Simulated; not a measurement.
# Calculated records

**Effective band structure of CaSnF6**

The structure is cubic, space group Fm-3m (No. 225). Conventional cell: a = 8.438 Å, b = 8.438 Å, c = 8.438 Å, α = 90.00°, β = 90.00°, γ = 90.00°. Nearest to Sn lie 6 F at 1.97 Å. Nearest to Ca lie 6 F at 2.24 Å. F has 1 Sn at 1.97 Å and 1 Ca at 2.24 Å nearest. Farther neighbours and most contacts between anions are not listed.

* method: DFT, r2SCAN, plane-wave PAW, default files, scalar-relativistic
* program: unnamed code
* settings: cutoff 500 eV, 6×6×6 k-mesh, Fermi-Dirac occupations, smearing width 0.02 eV, photon energies (21.2, 40.8, 1486.7, 2150, 8047.8) eV, gaussian fwhm 0.2 eV, lorentzian fwhm at zero 0.2 eV, lorentzian slope 0.03 eV per eV, sample temperature 77 K, light linear, analyser angle 54.7 deg from the beam (unpolarised) or the polarisation (linear), emission gaussian fwhm 0.8 eV, DOS k mesh 8×8×8, DOS method tetrahedron, spectral half width 0.05 eV, supercell matrix ([0, 1, 1], [1, 0, 1], [1, 1, 0]), primitive lattice ([4.218925, 0.0, 0.0], [0.0, 4.218925, 0.0], [0.0, 0.0, 4.218925]) Å, paw
* cost: 1 run, 6.4 s in all on 4 threads of AMD EPYC 9R45, shared host (the runs of this entry)
* notes: At 1486.7 eV the valence spectrum has its highest listed peaks within 13 eV at 0.7 eV (F 2p), 1.0 eV (F 2p), 2.8 eV (F 2p) and 5.0 eV (mixed, Sn 5s leading), and the deeper Sn 4d line at 18.4 eV is higher still (without the spin–orbit splitting that a measurement shows). Spin–orbit coupling is left out, which matters for the heavy atoms here. Semilocal Kohn–Sham gaps are too small.
* least gap of the main run, on its meshes and path: 6.60 eV
* valence top among the solved points: 0.00 eV, weight 0.93 at (0.50, 0.50, 0.50) of the small cell's zone
* conduction bottom among the solved points: 6.60 eV, weight 0.70 at (0.00, 0.00, 0.00) of the small cell's zone
* weight of the stored levels near the edges (6 eV each way at most) held by levels of under half a state: 17 %, in 6.5 levels a point
* strongest listed peak within 13 eV of the zero, at 1486.7 eV: 1.0 eV binding, mostly F 2p
* strongest listed peak within 13 eV of the zero, at 21.2 eV: 0.6 eV binding, mostly F 2p

In CaSnF6, 58 % of the unfolded weight of the stored levels near the edges (6 eV each way at most) lies in levels of weight 0.8 or more, which follow one band of the small cell, and 17 % in levels under 0.5; close or degenerate levels can share a band's weight without a visible splitting, and the cell has a gap of 6.60 eV. At 21.2 eV the valence spectrum has its highest listed peaks within 10.8 eV at 0.6 eV (F 2p) and 2.8 eV (F 2p).

[Hosts, paths, dates, database ids (printed as entryN), source tags and the programs' standing remarks are cut or masked in the printed files.]

[Maps of the electrostatic potential energy from the program leave out the sawtooth potential of an applied field or a dipole correction, so their vacuum need not be flat; work functions include it.]
